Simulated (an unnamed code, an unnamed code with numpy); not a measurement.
# Band extrema and thermoelectric coefficients of GaP, part 2 of 2

Wanted: the gap, valleys, effective masses and constant-relaxation-time transport of GaP.

unnamed code; DFT LDA, scalar-relativistic, plane waves, norm-conserving pseudopotentials.

So far, gap (eV): step 7 (effective masses) 1.45.

## 8. Boltzmann transport at constant relaxation time

The bands are interpolated by star functions and summed on a fine mesh. With rigid bands and one relaxation time τ, the Seebeck coefficient is free of τ and the conductivities scale with it.

This step: DFT LDA, scalar-relativistic, plane waves, norm-conserving pseudopotentials (unnamed code with numpy post-processing).

This step gave:

| Quantity | Value |
| --- | --- |
| hole density-of-states mass at 300 K | 1.19 m_e, all valleys |
| electron density-of-states mass at 300 K | 1.28 m_e, all valleys; rough where light |
| gap used | 1.448 eV |

Rigid bands, constant relaxation time; rows that the mesh does not resolve are left out; x, y and z agree. Transport, by row, the first 40 of 48 rows:

| T (K) | doping (cm^-3, + holes) | mu - E_VBM (eV) | S x (uV/K) | sigma/tau x (1/(Ω m s)) | kappa_e/tau x (W/(m K s)) | S² sigma/tau x (W/(m K² s)) | R_H, B along z (cm³/C) | Lorenz number (1e-8 V²/K²) | conductivity mass (m_e) | minority/majority carriers | mean S with tau ~ 1/DOS (uV/K) |
| --- | --- | --- | --- | --- | --- | --- | --- | --- | --- | --- | --- |
| 300 | -1.00e21 | 1.661 | -58.1 | 7.97e19 | 5.73e14 | 2.69e11 | -0.00501 | 2.4 | 0.353 | 4.00e-30 | -30.9 |
| 300 | -3.00e20 | 1.55 | -105 | 2.52e19 | 1.66e14 | 2.77e11 | -0.0177 | 2.2 | 0.336 | 9.80e-28 | -65.1 |
| 300 | -1.00e20 | 1.492 | -172.2 | 8.58e18 | 5.40e13 | 2.55e11 | -0.0536 | 2.1 | 0.328 | 2.80e-26 | -117.2 |
| 300 | -3.00e19 | 1.448 | -260.8 | 2.61e18 | 1.62e13 | 1.77e11 | -0.179 | 2.06 | 0.324 | 5.00e-25 | -196.3 |
| 300 | -1.00e19 | 1.416 | -350 | 8.75e17 | 5.38e12 | 1.07e11 | -0.536 | 2.05 | 0.322 | 5.30e-24 | -282.6 |
| 300 | -3.00e18 | 1.384 | -451.7 | 2.63e17 | 1.61e12 | 5.37e10 | -1.79 | 2.04 | 0.321 | 6.20e-23 | -383.3 |
| 300 | -1.00e18 | 1.355 | -545.8 | 8.78e16 | 5.37e11 | 2.61e10 | -5.36 | 2.04 | 0.321 | 5.70e-22 | -477.1 |
| 300 | -1.00e17 | 1.295 | -743.9 | 8.78e15 | 5.37e10 | 4.86e9 | -53.7 | 2.04 | 0.321 | 5.70e-20 | -675.1 |
| 300 | 1.00e17 | 0.1497 | 744.1 | 6.32e15 | 4.19e10 | 3.50e9 | 73.9 | 2.21 | 0.446 | 5.70e-20 | 661.4 |
| 300 | 1.00e18 | 0.0899 | 546 | 6.32e16 | 4.20e11 | 1.89e10 | 7.38 | 2.21 | 0.446 | 5.70e-22 | 463.3 |
| 300 | 3.00e18 | 0.0609 | 452 | 1.90e17 | 1.26e12 | 3.89e10 | 2.45 | 2.21 | 0.444 | 6.20e-23 | 369.4 |
| 300 | 1.00e19 | 0.028 | 350.6 | 6.40e17 | 4.21e12 | 7.86e10 | 0.725 | 2.2 | 0.441 | 5.20e-24 | 268.6 |
| 300 | 3.00e19 | -0.0054 | 262.2 | 1.96e18 | 1.26e13 | 1.35e11 | 0.234 | 2.15 | 0.432 | 4.70e-25 | 183.6 |
| 300 | 1.00e20 | -0.051 | 174 | 6.80e18 | 4.10e13 | 2.06e11 | 0.0646 | 2.01 | 0.415 | 2.40e-26 | 117.1 |
| 300 | 3.00e20 | -0.1126 | 96.4 | 2.12e19 | 1.27e14 | 1.97e11 | 0.0193 | 1.99 | 0.398 | 7.50e-28 | 76.3 |
| 300 | 1.00e21 | -0.251 | 38.8 | 6.53e19 | 4.66e14 | 9.84e10 | 0.00523 | 2.38 | 0.432 | 1.10e-30 | 19.6 |
| 600 | -1.00e21 | 1.648 | -109.3 | 7.97e19 | 1.07e15 | 9.52e11 | -0.00496 | 2.24 | 0.353 | 1.50e-15 | -66.8 |
| 600 | -3.00e20 | 1.524 | -181.2 | 2.46e19 | 3.14e14 | 8.08e11 | -0.0172 | 2.13 | 0.343 | 5.60e-14 | -124.8 |
| 600 | -1.00e20 | 1.447 | -263.3 | 8.32e18 | 1.03e14 | 5.77e11 | -0.0524 | 2.06 | 0.339 | 7.50e-13 | -199.5 |
| 600 | -3.00e19 | 1.377 | -361.9 | 2.51e18 | 3.08e13 | 3.29e11 | -0.175 | 2.04 | 0.337 | 9.80e-12 | -294.4 |
| 600 | -1.00e19 | 1.317 | -454.9 | 8.39e17 | 1.02e13 | 1.74e11 | -0.526 | 2.03 | 0.336 | 9.20e-11 | -386.3 |
| 600 | -3.00e18 | 1.254 | -558.1 | 2.52e17 | 3.07e12 | 7.85e10 | -1.75 | 2.03 | 0.336 | 1.00e-9 | -489 |
| 600 | -1.00e18 | 1.197 | -652.6 | 8.40e16 | 1.02e12 | 3.58e10 | -5.26 | 2.03 | 0.336 | 9.40e-9 | -583.4 |
| 600 | -1.00e17 | 1.078 | -851 | 8.40e15 | 1.02e11 | 6.08e9 | -52.7 | 2.03 | 0.336 | 9.40e-7 | -781.7 |
| 600 | 1.00e17 | 0.3607 | 835.1 | 6.75e15 | 7.12e10 | 4.71e9 | 61.7 | 1.76 | 0.417 | 9.40e-7 | 774.6 |
| 600 | 1.00e18 | 0.2415 | 636.8 | 6.75e16 | 7.12e11 | 2.74e10 | 6.17 | 1.76 | 0.417 | 9.40e-9 | 576.4 |
| 600 | 3.00e18 | 0.1844 | 542.2 | 2.03e17 | 2.14e12 | 5.96e10 | 2.05 | 1.76 | 0.417 | 1.00e-9 | 482.1 |
| 600 | 1.00e19 | 0.1211 | 438.8 | 6.76e17 | 7.13e12 | 1.30e11 | 0.614 | 1.76 | 0.417 | 9.10e-11 | 379.7 |
| 600 | 3.00e19 | 0.0615 | 345.1 | 2.04e18 | 2.14e13 | 2.42e11 | 0.203 | 1.76 | 0.415 | 9.60e-12 | 288.8 |
| 600 | 1.00e20 | -0.0105 | 244.2 | 6.84e18 | 7.24e13 | 4.08e11 | 0.0592 | 1.77 | 0.412 | 7.20e-13 | 196.4 |
| 600 | 3.00e20 | -0.0935 | 156 | 2.06e19 | 2.29e14 | 5.00e11 | 0.0188 | 1.86 | 0.411 | 4.80e-14 | 121.2 |
| 600 | 1.00e21 | -0.242 | 78.7 | 6.43e19 | 8.49e14 | 3.98e11 | 0.00522 | 2.2 | 0.438 | 8.10e-16 | 48 |
| 900 | -1.00e21 | 1.625 | -150.6 | 7.92e19 | 1.52e15 | 1.80e12 | -0.00489 | 2.13 | 0.356 | 1.70e-10 | -99.9 |
| 900 | -3.00e20 | 1.482 | -235 | 2.42e19 | 4.51e14 | 1.34e12 | -0.0168 | 2.07 | 0.349 | 3.50e-9 | -173.1 |
| 900 | -1.00e20 | 1.381 | -322.7 | 8.14e18 | 1.50e14 | 8.47e11 | -0.0509 | 2.04 | 0.346 | 3.90e-8 | -256.1 |
| 900 | -3.00e19 | 1.282 | -423.7 | 2.45e18 | 4.48e13 | 4.40e11 | -0.17 | 2.03 | 0.345 | 4.70e-7 | -355.2 |
| 900 | -1.00e19 | 1.195 | -517.6 | 8.17e17 | 1.49e13 | 2.19e11 | -0.512 | 2.03 | 0.345 | 4.30e-6 | -448.5 |
| 900 | -3.00e18 | 1.101 | -621 | 2.45e17 | 4.52e12 | 9.46e10 | -1.71 | 2.05 | 0.345 | 4.80e-5 | -551.6 |
| 900 | -1.00e18 | 1.016 | -714.9 | 8.18e16 | 1.61e12 | 4.18e10 | -5.11 | 2.18 | 0.345 | 4.30e-4 | -645.3 |
| 900 | -1.00e17 | 0.8402 | -845.1 | 8.80e15 | 1.20e12 | 6.28e9 | -44.7 | 15.1 | - | 0.04 | -759.3 |

Mean of the diagonal. Table of Seebeck coefficient by p-type doping:

| p-type doping (cm^-3) | 300 K (μV/K) | 600 K (μV/K) | 900 K (μV/K) |
| --- | --- | --- | --- |
| 1.0e17 | 744 | 835 | 782 |
| 1.0e18 | 546 | 637 | 683 |
| 3.0e18 | 452 | 542 | 589 |
| 1.0e19 | 351 | 439 | 486 |
| 3.0e19 | 262 | 345 | 392 |
| 1.0e20 | 174 | 244 | 289 |
| 3.0e20 | 96.4 | 156 | 199 |
| 1.0e21 | 38.8 | 78.7 | 114 |

The density of states has structure finer than the step of the table below, so its rows give means over 0.1 eV, whole bins alone (the curve runs from -1.5 to 2.94 eV). Peaks (eV: height): -1.48: 1.39, 2.82: 1.9.

Table of density of states by energy, zero at the valence-band maximum; means over each step:

energy (eV), density of states (states/eV/cell) and a bar:
```
     -1.4       1.30 ######################
     -1.3       1.28 #####################
     -1.2       1.26 #####################
     -1.1       1.11 ##################
     -1.0       0.87 ##############
     -0.9       0.73 ############
     -0.8       0.63 ##########
     -0.7       0.55 #########
     -0.6       0.47 ########
     -0.5       0.40 #######
     -0.4       0.35 ######
     -0.3       0.28 #####
     -0.2       0.21 ###
     -0.1       0.16 ###
      0.0       0.02 
      0.1       0.00 
      0.2       0.00 
      0.3       0.00 
      0.4       0.00 
      0.5       0.00 
      0.6       0.00 
      0.7       0.00 
      0.8       0.00 
      0.9       0.00 
      1.0       0.00 
      1.1       0.00 
      1.2       0.00 
      1.3       0.00 
      1.4       0.00 
      1.5       0.11 ##
      1.6       0.25 ####
      1.7       0.39 ######
      1.8       0.50 ########
      1.9       0.59 ##########
      2.0       0.70 ############
      2.1       0.81 #############
      2.2       0.94 ################
      2.3       1.10 ##################
      2.4       1.23 ####################
      2.5       1.40 #######################
      2.6       1.74 #############################
      2.7       1.81 ##############################
      2.8       1.79 ##############################
```

Settings: bands on 16×16×16 points, 940 star functions (5 a point), sums on 99×99×99; no shift of the gap.

The thermal density-of-states mass of electrons, 1.3 mₑ, agrees with 1.2 mₑ from the curvature and the valley count.

## 9. Summary of results

| Item | Value |
| --- | --- |
| gap | 1.448 eV, indirect |
| valence-band maximum | Γ |
| conduction-band minimum | Γ–X at 0.85 |
| electron masses (mₑ) | 0.224, 0.224, 1.05 |
| electron valleys | 6 |
| hole masses along [100], from the top branch down (mₑ) | 0.373, 0.373, 0.0974 |
| hole masses along [111], from the top branch down (mₑ) | 0.879, 0.879, 0.0749 |
| Seebeck coefficient at 300 K, n-type 1e19 cm⁻³ (x, y, z) | -350, -350, -350 µV/K |
| Seebeck coefficient at 300 K, p-type 1e19 cm⁻³ (x, y, z) | 351, 351, 351 µV/K |

**Reading.** GaP has an indirect gap of 1.45 eV at this level, from Γ to Γ–X at 0.85, with conductivity masses of 0.30 mₑ (from the curvature) for electrons and 0.45 mₑ (thermal average) for holes. The conduction valley is strongly anisotropic: its heaviest mass is 4.7 times its lightest. A second conduction valley lies only 0.054 eV higher, within a few kT at 300 K, so it holds a share of the electrons that grows with its mass, and the mass of the lowest valley alone does not describe them. The valence top is 3-fold degenerate, so holes have several branches whose masses depend on direction. Spin–orbit coupling, left out here, would split a branch off, which lowers the hole density of states and the p-type Seebeck coefficient. At 1e20 cm⁻³ and 300 K the power factor over τ is larger for electrons, by a factor of 1.2; equal relaxation times are assumed, which favours heavy bands. Between 1e17 and 1e18 cm⁻³ the Seebeck coefficient of holes falls by 198 µV/K, the (k/e) ln 10 = 198 µV/K a decade of a non-degenerate gas. At 300 K and 1e18 cm⁻³ the holes give a Lorenz number of 2.21e-8 V²/K², against 1.86e-8 for one parabolic band: non-parabolic or further bands raise it, and so does an edge that the interpolation resolves poorly, so the value is rough. Semilocal functionals usually give gaps that are too small, and light masses that are too light along with them. Spin–orbit coupling is left out, which can shift and split bands of the heavier elements. The cell is held at the given size, where this functional leaves a pressure of -2.9 GPa; gaps, masses and elastic constants belong to that cell.

Measured cost of this study's runs, whether or not they are used above (unnamed code, LDA, GaP, 2 atoms, cutoff 1088.5 eV), all on 4 threads of Arm Neoverse V2, shared host:

| run | k-mesh | dense mesh | runs | wall time |
| --- | --- | --- | --- | --- |
| SCF | 6×6×6 | – | 1 | 0.81 s |
| SCF | 8×8×8 | – | 1 | 2.1 s |
| SCF, dense-mesh levels and bands, from a saved state | 8×8×8 | 16×16×16 | 1 | 8.6 s |
| SCF and states at listed k-points, from a saved state | 8×8×8 | – | 3 | 2.3 to 11 s each |
| DFPT phonons and electron-phonon coupling | 10×10×10 | – | 1 | 7.2 min |
| DFPT phonons and dynamical quadrupoles | 8×8×8 | – | 1 | 16 min |
| DFPT phonons and dynamical quadrupoles | 4×4×4 | – | 1 | 1.7 min |

[Launcher and loader lines and one remark on files are left out of these logs.]

[Logs are printed without paths, hosts, clocks, repeated set-up lines and the standing remarks that a program may print on its own settings, such as how far it seeks lower states.]

[Hosts, paths, dates, database ids (printed as entryN), source tags and the programs' standing remarks are cut or masked in the printed files.]
